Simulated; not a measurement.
# Angle-resolved view of the (001) face of In (6-atom slab), part 2 of 2

Wanted: the bands by layer, the work function or ionisation potential, and valence spectra of the (001) face of In (6-atom slab). Spin–orbit coupling is left out of the bands unless a step names it.

DFT, PBEsol, plane-wave PAW, default files, scalar-relativistic.

So far, work function, upper face (eV): step 3 (relaxation) 3.95.

**4. Bands by layer (continued)**

A(k,E), total over k along the path and E. Zero: Fermi level.

Ten even steps from '_' (0.0 eV⁻¹) to '@' (9.0 eV⁻¹), each cell a mean:
```
**--..--::::..::--..________....____..........______--::..**
::..::..::..::::::____________..::::____..____________==--::
__..====::==::--______________........____________....::..__
----==::--::==::....____________..__..::..____..--::--..----
..--====--==--______..............__......----::____..--....
::==::....::....________________..::..__..________..--====::
--..__..::..__..________________......__________::::__::++::
==::..::..______....____________..::..::..__..--::__::::::++
@@##++--..________....______....__..::....--::____..::__::@@
++==::::....__________......________......______..::__..--++
......__..__....____________________..::..____::::____::--::
__......__..____..______________....__....----..____::::--__
__......__..______....______....____..____________::::==..__
____......__..________......________..::______..--::--::____
____..____..__..__________________..__::::------..==--______
____........____..______________..____..::....::==--________
______....__..____......__......____..__::--====--__________
________....__..________....______..__....==--::____________
________..__..__..______________..__..__..__________________
________......____..__________..____....____________________
__________......____..........____......____________________
____________..__..______________..__::______________________
```
Columns: k along the path (Å⁻¹) from 0 to 3.30; rows upwards: E (eV) from -7.7 to 2.24.

A(k,E), top over k along the path and E. Zero: Fermi level.

Ten even steps from '_' (0.00 eV⁻¹) to '@' (3.12 eV⁻¹), each cell a mean:
```
**--..--::::..----..________....__............______--::..++
....::..::..::--::____________..::::____..____________==--..
__..====--==::--______________........____________....::..__
----==..--::==::......__________::__..::..____..--::::__::--
..----==--==--______..............__......----::____..--____
::--::....::....________________..::..__..________..--====::
--..__..::____..________________......__________::--__::++::
++::::::..______....____________..::..::....::--::__....::**
@@##++::..________......____....__..::....--::____....__::%%
==--::::....__________......________......______..::__..--==
......__..__....____________________..::..____::::____::==..
__..__..__..____..______________....__....----..____::--::__
__....____..______....______....____..____________::::==____
____......__..________......________::::______..--::==..____
____..________..__________________..__::::----::..==--______
______..__..____....____________..____..::....::==::________
______....__..____......__......____..__::======::__________
________....__..______......______..__....----..____________
________..__..__..______________..__..__..__________________
__________..______..__________..______..____________________
__________......____..........____......____________________
____________..__..______________..__::______________________
```
Columns: k along the path (Å⁻¹) from 0 to 3.30; rows upwards: E (eV) from -7.7 to 2.24.

A(k,E), middle over k along the path and E. Zero: Fermi level.

Ten even steps from '0' (0.00 eV⁻¹) to '9' (2.72 eV⁻¹), each cell a mean:
```
631322123100001110011100003316
212121212000000122001000000432
013423130000000011100000011220
444232431100000010111002333134
146655400001111110101332001411
252112110000000012101000012452
320021010000000021100000120363
421220001100000013121012102224
965520000010001101311210023039
763112100001110000111000230136
212010110000000000122013300333
011100011000000012112441003240
021100000110001100201000032410
001110100001110000120001423300
001111010000000001022443135000
001111001000000010022111351000
000210100111001100113224510000
000111010000100001012663000000
000010111000000011102100000000
000011111100000110111000000000
000002010012121001020000000000
000001101100000010210000000000
```
Columns: k along the path (Å⁻¹) from 0 to 3.30; rows upwards: E (eV) from -7.7 to 2.24.

Peaks of A(k,E) at the labelled points: for each region the eleven nearest the zero at most, each over 6 % of that point's highest, and the highest may be left out; weight and spread sum the levels within three half widths or 0.3 eV, so near peaks share levels. Peaks of the spectral function, the first 40 of 55 rows:

```
point  weight on  E (eV)  A (1/eV)  weight near the peak  rms spread of levels (eV)
    M      total   -2.08     7.536                     2                          0
    M      total   -1.58     14.86                     6                      0.087
    M      total   -1.22     7.733                     2                          0
    M      total    -0.5     6.734                     2                          0
    M      total    0.62     6.544                     2                          0
    M      total     1.9     7.459                     4                      0.115
    M      total    2.12     7.414                     4                      0.115
    M        top   -2.08     1.959                 0.497                          0
    M        top   -1.58     5.516                 2.055                       0.08
    M        top   -1.22     2.996                 0.792                          0
    M        top    -0.5     2.116                 0.624                          0
    M        top    0.62     2.069                 0.632                          0
    M        top     1.9     2.099                 1.344                      0.112
    M        top    2.12     2.914                 1.344                      0.112
    M     middle   -2.08     3.614                 1.004                          0
    M     middle   -1.76     4.115                 1.888                      0.094
    M     middle   -1.58     3.825                 1.888                      0.094
    M     middle   -1.22     1.741                 0.417                          0
    M     middle    -0.5     2.502                 0.752                          0
    M     middle    0.62     2.403                 0.736                          0
    M     middle    1.88     3.261                  1.31                      0.101
    M     middle     2.1     1.633                  1.31                      0.101
    Γ      total   -7.18       3.2                     1                          0
    Γ      total   -5.52     3.178                     1                          0
    Γ      total   -3.76     3.209                     1                          0
    Γ      total    -1.9     3.191                     1                          0
    Γ      total     0.3     3.184                     1                          0
    Γ        top   -7.18     1.025                  0.32                          0
    Γ        top   -5.52     1.166                 0.367                          0
    Γ        top   -3.76     1.137                 0.354                          0
    Γ        top    -1.9     1.144                 0.359                          0
    Γ        top     0.3     1.185                 0.372                          0
    Γ     middle   -7.18     1.147                 0.359                          0
    Γ     middle   -5.52     0.845                 0.266                          0
    Γ     middle   -3.76     0.934                 0.291                          0
    Γ     middle    -1.9     0.899                 0.282                          0
    Γ     middle     0.3     0.802                 0.252                          0
    X      total   -5.76     6.729                     2                          0
    X      total   -5.34     6.796                     2                          0
    X      total   -4.46     6.505                     2                          0
```

The DOS has structure finer than the step of the table below, so its rows give means over 1 eV, whole bins alone (the curve runs from -16.8 to 2.42 eV). Peaks (eV: height): total -14.5: 107; In 5p -1.0: 2.65, 0.8: 2.76, 1.7: 3.44, 2.3: 3.33; In 5s -5.4: 1.28, -4.5: 1.62, -3.7: 1.65, -3.0: 1.89; In 4d -14.5: 106.

Table of DOS by E, zero at the Fermi level; means over each step; values in states/eV/cell:

```
E (eV)   total   In 5p   In 5s    In 4d
   -16       0       0       0        0
   -15    26.9  0.0907  0.0474     26.8
   -14    33.1  0.0806  0.0178     33.0
   -13       0       0       0        0
   -12       0       0       0        0
   -11       0       0       0        0
   -10  0.0941  0.0177  0.0762        0
    -9   0.723   0.290   0.430  0.00164
    -8    1.10   0.564   0.531  0.00638
    -7    1.46   0.779   0.666   0.0130
    -6    1.57   0.829   0.723   0.0172
    -5    2.04   0.989    1.02   0.0231
    -4    2.46   0.956    1.46   0.0281
    -3    2.28   0.997    1.25   0.0169
    -2    2.09    1.32   0.740   0.0136
    -1    2.85    2.16   0.636   0.0193
     0    2.80    1.99   0.745   0.0163
     1    2.83    2.05   0.696   0.0147
```

Simulated valence spectra by photon energy, shown to 13 eV, since a deeper line would dwarf them at some energies; the 100 % can be that line's tail at the edge; this run's widths, added to any smearing of the DOS itself: Gaussian 0.6 eV, Lorentzian 0.05 eV. Table of intensity by binding energy, zero at the Fermi level; values in % of the maximum within 13 eV:

```
binding energy (eV)  21.2 eV  40.8 eV  1486.7 eV  2150 eV  5414.7 eV
               -1.0    0.640     1.17       1.12    0.972      0.679
               -0.5     4.12     3.02       4.27     4.06       3.42
                0.0     44.1     23.5       40.0     39.2       34.8
                0.5     91.2     47.3       82.2     80.8       72.0
                1.0     99.3     50.6       84.4     82.5       72.0
                1.5     84.4     46.1       80.6     79.3       71.2
                2.0     57.8     35.8       67.1     66.5       62.1
                2.5     53.0     39.3       79.5     79.5       77.3
                3.0     46.7     44.2       94.7     95.2       95.5
                3.5     37.4     41.9       87.5     87.8       88.4
                4.0     43.2     48.7       99.9     99.9       99.9
                4.5     41.9     44.6       88.9     88.6       87.6
                5.0     43.9     40.4       77.1     76.5       74.1
                5.5     44.8     40.1       76.2     75.4       72.6
                6.0     36.5     31.4       58.3     57.5       54.8
                6.5     39.5     33.6       62.6     61.8       59.0
                7.0     35.2     29.7       55.7     55.0       52.4
                7.5     29.4     25.5       47.5     46.8       44.7
                8.0     26.0     23.5       44.3     43.8       42.0
                8.5     19.0     19.6       36.3     35.7       34.3
                9.0     13.5     17.8       32.7     32.2       31.2
                9.5     5.85     14.2       22.4     21.5       20.3
               10.0    0.944     11.2       9.61     7.97       5.36
               10.5    0.191     12.9       7.90     5.67       1.98
               11.0    0.124     16.8       10.1     7.11       2.25
               11.5        -     23.2       13.7     9.66       2.95
               12.0        -     34.1       20.1     14.1       4.22
               12.5        -     55.4       32.6     22.8       6.75
```

Maxima picked by a test of local sharpness, so broad peaks and shoulders can be missing; peaks within 0.45 eV of a curve's cut are left out. Valence peaks, by row:

```
photon energy (eV)  binding energy (eV)  height (% of the maximum within 13 eV)  main shell  its share (%)
              21.2                 6.45                                   39.59       In 5p          99.56
              21.2                  5.3                                   47.28       In 5p           99.5
              21.2                 4.05                                   43.24       In 5p          99.25
              21.2                 2.65                                   54.16       In 5p          99.52
              21.2                  0.9                                     100       In 5p          99.85
              40.8                14.45                                   28792       In 4d          99.99
              40.8                 6.45                                   33.74       In 5p          35.94
              40.8                  5.3                                   42.68       In 5s          38.75
              40.8                    4                                   48.75       In 5s          47.04
              40.8                 2.85                                   45.22       In 5s          45.05
              40.8                  0.9                                   50.94       In 5p          63.11
              1487                14.45                                   16883       In 4d          99.95
              1487                 6.45                                   62.76       In 5s          60.34
              1487                  5.3                                   81.47       In 5s          63.29
              1487                    4                                     100       In 5s          71.59
              1487                  2.9                                   96.15       In 5s          69.69
              1487                 0.75                                      86       In 5p          54.96
              2150                14.45                                   11807       In 4d          99.93
              2150                 6.45                                   61.99       In 5s          63.65
              2150                  5.3                                   80.75       In 5s          66.52
              2150                    4                                     100       In 5s          74.57
              2150                  2.9                                   96.65       In 5s          72.27
              2150                 0.75                                    84.3       In 5p          54.23
              5415                14.45                                    3458       In 4d          99.79
              5415                 6.45                                   59.12       In 5s          74.72
              5415                  5.3                                      78       In 5s          77.06
              5415                 3.95                                     100       In 5s          83.55
              5415                  2.9                                   96.56       In 5s          81.03
              5415                  1.5                                   71.35       In 5s          57.74
              5415                  0.7                                   74.39       In 5s          53.28
```

The planar mean, electrostatic potential oscillates, so the rows of the table below give means over windows of 2.36 Å about each position, cut where the curve ends. Its maxima inside the range that stand out by 2 % of the span (Å: eV): 9.5: -0.534, 11.8: -0.449, 14.2: 0.373, 16.5: -0.449, 18.9: -0.534. Its minima: 8.3: -10.3, 10.6: -10.3, 13.0: -10.3, 15.4: -10.3, 17.7: -10.3, 20.1: -10.3.

From the Fermi level. The planar mean, electrostatic potential by z; means over each step:

```
z (Å)  planar mean, electrostatic potential (eV)
 1.18                                       3.94
 3.54                                       3.94
 5.90                                       3.60
 8.26                                      -5.20
10.62                                      -5.54
12.98                                      -5.42
15.34                                      -5.40
17.70                                      -5.54
20.06                                      -5.25
22.42                                       3.56
24.78                                       3.94
27.14                                       3.94
```

The spectra weight each projected shell by its atomic cross section (Dirac–Hartree–Slater) and angular factor, for linear light with the analyser at 10° from the polarisation. Broadening, on top of any smearing of the DOS itself: a Gaussian of 0.6 eV and a Lorentzian of 0.05 eV plus 0 times the binding energy (full widths), Fermi edge at 300 K. Each atom is damped by exp[−depth/(λ cos θ)], θ = 0° from the normal, λ from the universal curve. Curves are cut 10 eV under the photon energy, above any shell that the free atom's threshold puts out of reach, or at the lower edge of the window: 11.2 eV at 21.2 eV, 16.8 eV at 40.8 eV, 16.8 eV at 1486.7 eV, 16.8 eV at 2150 eV and 16.8 eV at 5414.7 eV. Dipole terms alone, which is rough above 3 keV; no background, satellites or final-state effects.

How the area divides among the shells (%):

```
shell  21.2 eV  40.8 eV  1486.7 eV  2150 eV  5414.7 eV
In 5s      0.4      0.5        2.6      3.9       13.0
In 5p     99.6      0.6        1.4      2.0        4.4
In 4d      0.0     98.9       95.9     94.2       82.6
```

Cross sections used, in Mb an electron:

```
shell  21.2 eV  40.8 eV  1486.7 eV  2150 eV  5414.7 eV
In 5s   0.0079    0.041     5.0e-4   2.6e-4     4.3e-5
In 5p     0.37    0.050     2.4e-4   1.2e-4     1.4e-5
In 4d        -      2.9     0.0031   0.0011     5.7e-5
```

Regions along c: top from 16.6 to 24.1 Å, middle from 11.8 to 16.6 Å.

States with weight above 0.08 nearest the zero at M of the zone, within the window kept, -8.0 to 2.2 eV (levels that the program groups as degenerate share a row):

```
E (eV)  weight, total  weight, top  weight, middle
 -2.08           2.00         0.50            1.00
 -1.76           2.00         0.51            0.98
 -1.58           2.00         0.84            0.31
 -1.56           2.00         0.70            0.59
 -1.21           2.00         0.79            0.42
 -0.50           2.00         0.62            0.75
  0.62           2.00         0.63            0.74
  1.89           2.00         0.51            0.97
  2.12           2.00         0.83            0.34
```

States with weight above 0.08 nearest the zero at Γ of the zone, within the window kept, -8.0 to 2.2 eV (levels that the program groups as degenerate share a row):

```
E (eV)  weight, total  weight, top  weight, middle
 -7.18           1.00         0.32            0.36
 -5.51           1.00         0.37            0.27
 -3.76           1.00         0.35            0.29
 -1.89           1.00         0.36            0.28
  0.29           1.00         0.37            0.25
```

States with weight above 0.08 nearest the zero at X of the zone, within the window kept, -8.0 to 2.2 eV (levels that the program groups as degenerate share a row):

```
E (eV)  weight, total  weight, top  weight, middle
 -5.77           2.00         0.49            1.01
 -5.34           2.00         0.85            0.30
 -4.45           2.00         0.63            0.73
 -2.98           2.00         0.61            0.78
 -1.49           2.00         0.77            0.45
  0.21           2.00         0.67            0.65
```

The largest force component on a free atom is 0.051 eV/Å, a little over the usual target of 0.03 eV/Å. At the Fermi level the DOS is 2.47 states/eV a cell, and on the broadened curves In 5p holds 72 % of the total there.

**5. Outcome**

```yaml
work_function: 3.94 eV
```

The Fermi level of the (001) face of In (6-atom slab) lies 3.94 eV below the vacuum. No level with weight over 0.3 between −3.0 and 2.3 eV at the labelled points has over 36 % of its weight in the top region and under 6 % in the middle, the test used here for a surface state; levels near these limits can still be surface states of a thicker slab. At 21.2 eV the valence spectrum has its highest listed peaks within 10.8 eV at 0.9 eV (In 5p), 2.6 eV (In 5p), 4.0 eV (In 5p), 5.3 eV (In 5p) and 6.5 eV (In 5p). At 1486.7 eV the valence spectrum has its highest listed peaks within 13 eV at 0.8 eV (In 5p), 2.9 eV (In 5s), 4.0 eV (In 5s), 5.3 eV (In 5s) and 6.5 eV (In 5s), and the deeper In 4d line at 14.4 eV is higher still (without the spin–orbit splitting that a measurement shows). The shell named is the one with most of the intensity, cross sections included, not always the one with most states there. In the main run, from 1486.7 eV towards hard X-rays the In 5s share grows by 10 points, as its cross section falls more slowly with photon energy than those of the shells it gains on. Semilocal functionals put filled localised shells such as In 4d too near the top of the filled states. Small or evenly spaced maxima in the DOS and spectra can be ripples of the k-mesh or the slab's few quantum-well levels. Spin–orbit coupling is left out, which matters for the heavy atoms here. The slab's own atoms span 11.7 Å, so bulk bands appear as a few quantum-well levels, and states of the two faces can mix.

Wall times of the underlying runs (PBEsol, In, cutoff 420 eV), all on 4 threads of Intel Xeon Platinum 8488C (Sapphire Rapids), shared host:

| run | atoms | k-mesh | wall time |
| --- | --- | --- | --- |
| SCF | 1 | 10×10×10 | 1.5 s |
| relaxation of atoms | 6 | 10×10×1 | 12 s |
| SCF, states at listed k-points, fields at the nuclei and DOS | 6 | 12×12×1 | 12 s |

[Logs are printed without paths, hosts, clocks, repeated set-up lines and the standing remarks that a program may print on its own settings, such as how far it seeks lower states.]

[Hosts, paths, dates, database ids (printed as entryN), source tags and the programs' standing remarks are cut or masked in the printed files.]

[Maps of the electrostatic potential energy from the program leave out the sawtooth potential of an applied field or a dipole correction, so their vacuum need not be flat; work functions include it.]
